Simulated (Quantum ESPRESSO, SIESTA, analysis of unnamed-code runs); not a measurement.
# ZrO2 (P2_1/c):N_O, a ladder of methods on one cell (SIESTA)

Question: at which Fermi levels does N_O in ZrO2 (P2_1/c) change its charge, and how much of the answer depends on the k-points? The model is a cell of 96 host atoms with 1 O taken out and 1 N put in.

Calculated with SIESTA 5.4.2; SIESTA numerical-orbital DFT, PBEsol, DZP basis, PseudoDojo 0.4.1 potentials converted to PSML; charged supercells in a uniform background, point-charge correction with alignment at far sites.

## (1) Set-up

The cell holds 96 atoms: 32 Zr, 63 O and 1 N. Its edges and angles: a = 10.318 Å, b = 10.502 Å, c = 10.601 Å, α = 90.0°, β = 99.5°, γ = 90.0°. It derives from ZrO2 (space group P2_1/c). Nearest the centre at fractional (0.463, 0.423, 0.583): N24 at 0.00 Å, Zr14 at 2.07 Å, Zr88 at 2.07 Å, Zr1 at 2.17 Å, O10 at 2.55 Å, O77 at 2.60 Å, O23 at 2.83 Å, O11 at 2.83 Å.

The host's dielectric constants go in as inputs: principal values (4.97, 5.42, 5.43) for the electrons alone, principal values (16.75, 21.22, 23.28) with the ions, from a response run on this crystal (DFPT, PBEsol, Quantum ESPRESSO) at that run's own cell.

The cell's shortest repeat is 10.3 Å.

The primitive cell was relaxed at this level beforehand, to 141.63 Å³.

The defect-free supercell was relaxed beforehand, from displaced atoms: they ended at most 0.01 Å from the sites they started about, so the symmetric structure holds.

## (2) Band edges

Levels are counted from the valence top, which comes from the unit cell, dense mesh; the energy of the host comes from the defect-free supercell at the defects' own k-points, so that the host's part of the sampling error cancels.

Contents of host.fdf:

```
SystemName                      ZrO2
SystemLabel                     host
NumberOfSpecies                 2
NumberOfAtoms                   12
%block ChemicalSpeciesLabel
  1   40 Zr
  2    8 O
%endblock ChemicalSpeciesLabel
LatticeConstant                 1.0 Ang
%block LatticeVectors
     5.159161000    -0.000001000     0.000524000
    -0.000001000     5.251008000     0.000002000
    -0.874208000     0.000002000     5.227891000
%endblock LatticeVectors
AtomicCoordinatesFormat         Fractional
%block AtomicCoordinatesAndAtomicSpecies
     0.722101366     0.957508947     0.790158920  1
     0.722102136     0.542493202     0.290158217  1
     0.277897476     0.457506989     0.709841783  1
     0.277896987     0.042493529     0.209841655  1
     0.074768961     0.154814734     0.834546189  2
     0.074769196     0.345186563     0.334546212  2
     0.552396510     0.258023130     0.017318844  2
     0.447602959     0.758023123     0.482681437  2
     0.552396298     0.241977448     0.517318754  2
     0.447602941     0.741977442     0.982681347  2
     0.925230578     0.654814389     0.665453597  2
     0.925230231     0.845186218     0.165453620  2
%endblock AtomicCoordinatesAndAtomicSpecies
%block kgrid.MonkhorstPack
    6   0   0  0.00
    0   6   0  0.00
    0   0   6  0.00
%endblock kgrid.MonkhorstPack
XC.Functional                   GGA
XC.Authors                      PBEsol
PAO.BasisSize                   DZP
PAO.EnergyShift                 0.005 Ry
Mesh.Cutoff                     300 Ry
OccupationFunction              FD
ElectronicTemperature           0.01 eV
MaxSCFIterations                150
SCF.MustConverge                true
SCF.Mixer.Method                Pulay
SCF.Mixer.Weight                0.2
SCF.Mixer.History               10
SCF.DM.Tolerance                1.0e-4
SCF.H.Tolerance                 1.0e-3 eV
WriteForces                     true
Charge.Mulliken                 end
```

Started as:

```bash
> OMP_NUM_THREADS=1 siesta host.fdf > host.out
```

The log of the run:

```text
Version         : 5.4.2

                           ***********************
                           *  WELCOME TO SIESTA  *
                           ***********************

[...]
reinit: Reading from file host.fdf

reinit: -----------------------------------------------------------------------
reinit: System Name: ZrO2
reinit: -----------------------------------------------------------------------
reinit: System Label: host
reinit: -----------------------------------------------------------------------

initatom: Reading input for the pseudopotentials and atomic orbitals ----------
Species number:   1 Atomic number:   40 Label: Zr
Species number:   2 Atomic number:    8 Label: O

[... pseudopotential checks and orbital generation ...]

prinput: Basis input

PAO.BasisType split

%block ChemicalSpeciesLabel
    1   40 Zr                      # Species index, atomic number, species label
    2    8 O                       # Species index, atomic number, species label
%endblock ChemicalSpeciesLabel

%block PAO.Basis                 # Define Basis set
# WARNING: This information might be incomplete!
[...]
siesta:       Hartree =    1640.907803
siesta:         Exch. =   -1834.687197
siesta:         Corr. =    -150.935496
siesta:   Exch.-corr. =   -1985.622693
siesta:  Ion-electron =   -7472.853364
siesta:       Ion-ion =   -5272.724637
siesta:         Total =   -9115.595421
siesta:         Fermi =      -5.909831
[...]
siesta: Stress tensor (static) (eV/Ang**3):
siesta:     0.000509   -0.000001   -0.000307
siesta:    -0.000001   -0.000001    0.000001
siesta:    -0.000307    0.000001    0.000420
[...]
siesta: Cell volume =        141.630132 Ang**3
[...]
siesta: Pressure (static):
siesta:                Solid            Molecule  Units
siesta:          -0.00000337         -0.00000337  Ry/Bohr**3
siesta:          -0.00030923         -0.00030972  eV/Ang**3
siesta:          -0.49543609         -0.49623098  kBar
[...]
mulliken: Qtot =       96.000

Mulliken Atomic Populations:
Atom #   charge [q] valence [e]  Species
     1     1.522189   10.477811  Zr
     2     1.522188   10.477812  Zr
     3     1.522188   10.477812  Zr
     4     1.522189   10.477811  Zr
     5    -0.706520    6.706520  O
     6    -0.706519    6.706519  O
     7    -0.815670    6.815670  O
[...]
11    -0.706520    6.706520  O
    12    -0.706519    6.706519  O
 Total     0.000000

Job completed
```

The job ended after 88 s (1 MPI rank of Arm Neoverse V2, shared host; peak memory 0.35 GiB).

The gap at this level is 3.29 eV.

Test of the sampling: at one point at (¼, ¼, ¼) the host's energy lies under 1 meV an atom below its value on the primitive cell's dense mesh, close enough for the relaxations.

[end of part 1 of 3]

[Logs are printed without paths, hosts, clocks, repeated set-up lines and the standing remarks that a program may print on its own settings, such as how far it seeks lower states.]

[Hosts, paths, dates, database ids (printed as entryN), source tags and the programs' standing remarks are cut or masked in the printed files.]

[For some hosts the program warned that the k-mesh of the response run may be too coarse for force constants and the static dielectric constant; such warnings are not shown here.]

[Charge tables in the logs are Mulliken or Hirshfeld populations, whose sizes and signs can differ; where basis functions stand at a vacancy, SIESTA counts their charge against the missing atom's valence.]

[In relaxation paths of CP2K, step 0 can be the structure after the first move, since the trajectory file begins there, and the last row can be the final structure solved once more.]

[This study's Quantum ESPRESSO runs used version 7.5.]
